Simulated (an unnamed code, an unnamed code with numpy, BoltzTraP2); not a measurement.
# AlN: polar coupling, polarons and model mobilities

Wanted: Fröhlich constants, polaron energies and a first estimate of mobilities in AlN. The cell was relaxed beforehand at this level; its volume lies 4.2 % under that of the starting entry.

Program: the unnamed code. Level of theory: DFT LDA, scalar-relativistic, plane waves, PAW. Results are calculated unless marked as measured.

Most raw output is cut from this account.

## Step 1: Set-up

Symmetry: Fm-3m, No. 225, cubic system. The conventional cell has a = 4.011 Å, b = 4.011 Å, c = 4.011 Å, α = 90.00°, β = 90.00°, γ = 90.00°. Al has 6 N at 2.01 Å nearest. Nearest to N lie 6 Al at 2.01 Å. Farther neighbours and most contacts between anions are not listed.

Structure file:

```
Al N
1.0
     0.00000    2.00546    2.00546
     2.00546    0.00000    2.00546
     2.00546    2.00546    0.00000
Al N
1 1
Cartesian
  2.0055 2.0055 2.0055
  0.0000 0.0000 0.0000
```

## Step 2: Tight relaxation

The runs that follow take small differences, which need a base closer to rest than an ordinary relaxation gives.

The input, input.yaml:

```yaml
crystal:
  lattice:
    - [0.0, 2.0054623726, 2.0054623726]
    - [2.0054623726, 0.0, 2.0054623726]
    - [2.0054623726, 2.0054623726, 0.0]
  atoms:
    - { symbol: Al, position: [0.5, 0.5, 0.5] }
    - { symbol: "N", position: [0.0, 0.0, 0.0] }
kpoints:
  mp_grid: { grid: [10, 10, 10] }
hamiltonian:
  xc: lda
scf:
  occupations: { method: fixed }
output:
  forces: true
  stress: true
  eigenvalues: true
relax:
  adjacent_minimum: "off"
  f_tol: 0.001
  max_steps: 60
  cell: { stress_tol: 0.01 }
```

Command:

```console
$ dft run input.yaml --threads 2 --pin off --max-ram 5120MiB --backend cpu --events-out ev --progress --plain --runs-dir out
```

It took 0.65 s on 2 threads of Arm Neoverse V2, shared host; peak memory 0.25 GiB; 1.1 s of CPU time.

Little changed from the start: no atom moved by 0.005 Å and no cell edge by 0.1 %.

This step gave:

- free energy: -889.6627 eV
- pressure: 0.005022 GPa
- energy per atom: -444.8314 eV
- volume per atom: 8.066 Å³
- VBM k: 0, 0, 0
- CBM k: 0, -0.5, -0.5
- gap on the ground-state mesh: 4.708 eV
- direct gap on the ground-state mesh: 6.104 eV

## Step 3: Effective masses

The curvature is taken from levels at small steps around each extremum, in 13 directions and at two step lengths.

input.yaml, the sections that differ from step 2:

```yaml
scf:
  occupations: { method: gaussian, width: 0.01 }
  n_extra_bands: 8
output:
  eigenvalues: true
  eigenstates:
    kpoints:
      - [0.0, -0.5, -0.5]
      - [0.0, -0.497446566, -0.497446566]
      - [0.002553434, -0.5, -0.497446566]
      - [0.002553434, -0.497446566, -0.5]
      - [0.00180555, -0.49819445, -0.496388899]
      - [-0.00180555, -0.49819445, -0.5]
      - [0.00180555, -0.496388899, -0.49819445]
      - [-0.00180555, -0.5, -0.49819445]
      [... 98 more points cut here ...]
checkpoint:
  read: start.run
  write: ck
  compress: false
  write_wavefunctions: false
  write_every: 100000
# crystal, kpoints, hamiltonian: as in step 2
# relax: removed
```

The job ended after 0.74 s (2 threads; peak memory 0.23 GiB; 1.3 s of CPU time).

This step gave:

```
gap                             : 4.708 eV
least direct gap at the extrema : 6.104 eV
```

Principal masses from central differences at 0.008 and 0.03 1/Å; none where several bands meet, where no mass tensor could be fitted or where the gap at the point is too small for a parabola. Band extrema:

```tsv
band	point	k1	k2	k3	valleys in the zone	degeneracy	E - E_VBM (eV)	direct gap there (eV)	m1 (m_e)	m2 (m_e)	m3 (m_e)	DOS mass of one valley (m_e)	conductivity mass (m_e)	non-parabolicity (1/eV)
conduction	X	0	-0.5	-0.5	3	1	4.708	7.577	0.341	0.341	0.588	0.409	0.397	-
valence	Γ	0	0	0	1	3	0	6.104	-	-	-	-	-	-
```

The refined gap is 4.708 eV, within a few meV of the value on the ground-state mesh. The valence top is threefold here, which spin–orbit coupling would split.

## Step 4: Deformation potentials

Levels of different cells share no zero. Differences between bands need none; single edges are taken against the potential at the nuclei.

This step: DFT LDA, scalar-relativistic, plane waves, PAW (unnamed code with numpy post-processing).

Numbers from this step:

```yaml
bulk_modulus: 277.7 GPa
conduction_volume_potential: -8.094 eV, from the electrostatic potential at the nuclei
valence_volume_potential: 1.738 eV, from the electrostatic potential at the nuclei
c11: 482.2 GPa
c12: 175.4 GPa
c44: 326.5 GPa
shear_deformation_potential_b: 2.408 eV (Bir-Pikus, valence band at Γ)
shear_deformation_potential_d: -8.24 eV (Bir-Pikus, valence band at Γ)
u_of_the_x_valleys: 9.931 eV, Herring-Vogt Xi_u of that conduction valley
effective_acoustic_potentials: 10.3, 9.95 eV, electrons and holes, as the scattering model takes them: the volume part, with a shear part where a uniaxial potential or b and d were obtained; below cubic symmetry the r.m.s. over the strain directions that were run, each counted once
volume_deformation_potential_of_the_gap: -9.832 eV, dE_gap/dlnV
pressure_coefficient_of_the_gap: 35.4 meV/GPa
```

Central differences at +-0.005; hydro per unit volume strain; trig: xy = yz = xz; mean over a degenerate set; potential at the nuclei: smooth potential under a Gaussian of 0.2 Å, mean over atoms; neither reference gives absolute potentials. Deformation, by row:

```tsv
strain	band	point	kx (Å⁻¹)	ky (Å⁻¹)	kz (Å⁻¹)	dE/d(strain), from the electrostatic potential at the nuclei (eV)	the same from the deepest semicore band (eV)	lowest branch less the mean (eV)	highest branch less the mean (eV)
hydro	conduction	X	-1.567	0	0	-8.094	-	-	-
hydro	valence	Γ	0	0	0	1.738	-	0	0
zz	conduction	X	-1.567	0	0	-11.4	-	-	-
zz	conduction	X	0	0	-1.567	-1.474	-	-	-
zz	valence	Γ	0	0	0	1.738	-	-2.408	4.816
trig	conduction	X	-1.567	0	0	0.052	-	-	-
trig	valence	Γ	0	0	0	0.002	-	-28.54	14.27
```

One per cent more volume, by uniform scaling, moves the gap of 4.71 eV by -98 meV.

## Step 5: Linear response at Γ

Polar scattering is set by the two dielectric constants and the longitudinal optical modes, which linear response at the zone centre gives.

This step: DFT LDA, scalar-relativistic, plane waves, PAW (unnamed code).

input.yaml, the sections that differ from step 3:

```yaml
scf:
  occupations: { method: fixed }
output:
  eigenvalues: true
phonons:
  method: dfpt
  dielectric: true
  rigid_motions: translations
# crystal, kpoints, hamiltonian: as in step 3
# checkpoint: removed
```

Wall time 9.5 s (2 threads); peak memory 0.36 GiB; 18 s of CPU time.

Numbers from this step:

| Item | Value |
| --- | --- |
| CBM k | -0.5, 0, -0.5 |
| Γ frequencies | 0, 0, 0, 477.2, 477.2, 477.2 cm⁻¹ (negative: imaginary), no LO-TO term |
| point group | m-3m |

ε∞:

```
5.04 0.00 0.00
0.00 5.04 0.00
0.00 0.00 5.04
```

ε₀ (ions relaxed, fixed cell):

```
17.72  0.00  0.00
 0.00 17.72  0.00
 0.00  0.00 17.72
```

Born charge (rows field, columns displacement) (e), principal values of the symmetric part by kind of site:

```tsv
atom	atoms with these values	low	middle	high	mean
Al1	1	2.95	2.95	2.95	2.95
N2	1	-2.95	-2.95	-2.95	-2.95
```

In full for N2:

```
-2.95  0.00  0.00
 0.00 -2.95  0.00
 0.00  0.00 -2.95
```

Transverse modes. Lines of the infrared spectrum (strongest = 100):

```tsv
position (cm⁻¹)	label	IR intensity ((D/A)^2/amu), degenerate modes summed, relative
477	T1u	100
```

No LO-TO term; unit eigenvectors of the mass-weighted matrix. Modes at Γ, with each element's share of the kinetic energy:

```tsv
mode	frequency (cm⁻¹)	symmetry	Al %	N %
1	0.0	T1u	66	34
2	0.0	T1u	66	34
3	0.0	T1u	66	34
4	477.2	T1u	34	66
5	477.2	T1u	34	66
6	477.2	T1u	34	66
```

Displacements in mode 6 (477.2 cm⁻¹), the largest set to 1:
```
Al1  0.00  0.00 -0.52
N2   0.00  0.00  1.00
```

The ions raise the dielectric constant from 5.04 to 17.7, as means over the axes. At Γ itself the modes leave out the LO-TO term; with it the longitudinal polar modes lie above their transverse partners.

## Step 6: Models fed with these numbers

The masses and dielectric data now enter closed formulas: Feynman's polaron for polar coupling, and, with the potentials and the stiffness, relaxation times for acoustic, polar and impurity scattering.

This step: DFT LDA, scalar-relativistic, plane waves, PAW (unnamed code with numpy post-processing).

This step gave:

| Quantity | Value |
| --- | --- |
| electron hydrogenic level | 17.2 meV, effective-mass donor or acceptor, conductivity mass and static constant |
| electron bohr radius | 23.6 Å |
| hole hydrogenic level | 41.8 meV, effective-mass donor or acceptor, conductivity mass and static constant |
| hole bohr radius | 9.73 Å |
| Fröhlich estimate of the gap shift | -325 meV, zero-point, weak-coupling estimate |
| Wannier exciton binding | 151, 12.2 meV, with eps_inf and with eps_static |

Parabolic valleys; elastic rates added, polar scattering with in-scattering (Rode's ladder). Electrons at 300 K, model:

```tsv
n = N_ionised (cm^-3)	mobility (cm²/Vs)	|S| (uV/K)	conductivity (S/cm)	power factor (uW/cm K²)
1.00e15	782	1036	0.125	0.135
1.00e16	767	839	1.23	0.866
1.00e17	694	647	11.1	4.66
1.00e18	494	462	79.2	16.9
1.00e19	277	268	443	32
1.00e20	141	86	2270	16.8
```

Parabolic valleys; elastic rates added, polar scattering with in-scattering (Rode's ladder). Holes at 300 K, model:

```tsv
n = N_ionised (cm^-3)	mobility (cm²/Vs)	|S| (uV/K)	conductivity (S/cm)	power factor (uW/cm K²)
1.00e15	106	1195	0.017	0.0242
1.00e16	105	997	0.169	0.168
1.00e17	102	801	1.63	1.05
1.00e18	88.5	612	14.2	5.3
1.00e19	61.8	426	99.1	18
1.00e20	41.6	228	667	34.6
```

Isotropic Froehlich model, one effective LO mode; binding, v, w, mass and radius near 0 K, while the mobility takes v and w at 300 K. Polarons, by row:

```tsv
carrier	Froehlich alpha	alpha hw (meV)	Feynman binding energy (meV)	v	w	model mass v²/w² (band masses)	radius (Å)	Hellwarth mobility at 300 K (cm²/Vs)
electron	1.01	112	114	3.06	2.82	1.18	23.2	231
hole	1.92	213	219	3.19	2.68	1.41	8.65	40.4
```

300 K, model. Table of mobility by carriers; values in cm²/Vs:

```tsv
carriers (cm^-3)	electron, mobility	hole, mobility
1.0e15	782	106
1.0e16	767	105
1.0e17	694	102
1.0e18	494	88.5
1.0e19	277	61.8
1.0e20	141	41.6
```

Models at n = N_ionised = 1e16 cm^-3; no intervalley or optical deformation scattering. Table of electron mobility by temperature; values in cm²/Vs:

```tsv
temperature (K)	Hellwarth polaron	acoustic	polar optical	impurity	total
100	4.6e5	17900	5.7e6	28000	8030
150	9240	9740	80600	45200	5760
200	1400	6320	9580	64000	3130
300	231	3440	1070	1.1e5	767
400	98.6	2240	332	1.5e5	280
500	60.2	1600	157	2.0e5	140
700	34.7	966	64.6	3.1e5	60
```

Models at n = N_ionised = 1e16 cm^-3; no intervalley or optical deformation scattering. Hole mobility against temperature; values in cm²/Vs:

```tsv
temperature (K)	Hellwarth polaron	acoustic	polar optical	impurity	total
100	81900	1140	1.2e6	18000	919
150	1630	619	17500	29800	539
200	246	402	2080	42800	313
300	40.4	219	232	71900	105
400	17.2	142	71.9	1.0e5	45.2
500	10.5	102	34.1	1.4e5	24.5
700	6.1	61.4	14	2.2e5	11.2
```

Formulas: α = (e²/4πε₀ħ)(1/ε∞ − 1/ε₀)√(m/2ħω) with the density-of-states mass of one valley; Feynman's variational v and w at temperature (Ōsaka), with Hellwarth's mobility on the conductivity mass; acoustic rate ∝ D² kT g(E)/C; Brooks–Herring impurities; elastic rates added at each energy, and the polar term solved with its in-scattering on Rode's ladder of energies E ± ħω; hydrogenic level 13.6 eV · m/ε₀² on the conductivity mass. The relaxation-time rows were computed again from the same inputs, since a first pass had left out the in-scattering and read low.

The models took:

| Property | Result |
| --- | --- |
| masses from | DFT LDA, scalar-relativistic, plane waves, PAW  |
| coupling from | DFT LDA, scalar-relativistic, plane waves, PAW  |
| ε∞ | 5.037  |
| ε static | 17.72  |
| LO energy | 111 meV, effective (Hellwarth-Biaggio B) |
| longitudinal modulus | 620.7 GPa |
| potential reference | electrostatic potential at the nuclei  |
| electron DOS mass | 0.409 m_e, one valley and band |
| electron conductivity mass | 0.397 m_e |
| electron valleys or bands | 3  |
| electron deformation potential | 10.3 eV (0.5 at least) |
| hole DOS mass | 1.49 m_e, one valley and band |
| hole conductivity mass | 0.963 m_e |
| hole valleys or bands | 3  |
| hole deformation potential | 9.95 eV (0.5 at least) |

## Step 7: Summary of results

* electron polaron: α = 1.01, binding 114 meV, Hellwarth mobility (polar modes) 231 cm²/Vs at 300 K
* hole polaron: α = 1.92, binding 219 meV, Hellwarth mobility (polar modes) 40.4 cm²/Vs at 300 K
* electron mobility, model, 300 K, 1e17 cm⁻³: 694 cm²/Vs
* hole mobility, model, 300 K, 1e17 cm⁻³: 102 cm²/Vs
* electron hydrogenic level: 17.2 meV, effective-mass donor or acceptor, conductivity mass and static constant
* electron bohr radius: 23.6 Å
* hole hydrogenic level: 41.8 meV, effective-mass donor or acceptor, conductivity mass and static constant
* hole bohr radius: 9.73 Å
* Fröhlich estimate of the gap shift: -325 meV, zero-point, weak-coupling estimate
* Wannier exciton binding: 151, 12.2 meV, with eps_inf and with eps_static

In words: The relaxation-time mobilities include in-scattering, computed again from the inputs after a first pass without it. Both carriers couple with intermediate strength, and form large polarons of raised mass. The continuum model cannot tell whether a carrier traps itself on a few atoms, as holes do in many halides and oxides. Two models stand side by side: the polaron model dresses the carrier and counts polar modes alone, while the relaxation-time model keeps the bare mass and adds acoustic and impurity scattering, so their mobilities need not agree. Hellwarth's formula also reads low where kT is well under the phonon energy, by about 3kT/2ħω. For electrons at 300 K and 1e16 cm⁻³ the polar optical scattering limits the model's mobility. For holes at 300 K and 1e16 cm⁻³ the acoustic scattering limits the model's mobility. These are closed-form models on parabolic, isotropic bands, good for trends. They leave out intervalley, optical deformation and piezoelectric scattering, so where polar coupling is weak the mobilities can be several times too high, for holes up to ten times. Semilocal functionals usually give gaps that are too small, and light masses that are too light along with them. Without spin–orbit coupling the valence top is threefold; the coupling would split off one band and change the heavy-hole masses.

[Launcher and loader lines and one remark on files are left out of these logs.]

[Logs are printed without paths, hosts, clocks, repeated set-up lines and the standing remarks that a program may print on its own settings, such as how far it seeks lower states.]

[Hosts, paths, dates, database ids (printed as entryN), source tags and the programs' standing remarks are cut or masked in the printed files.]
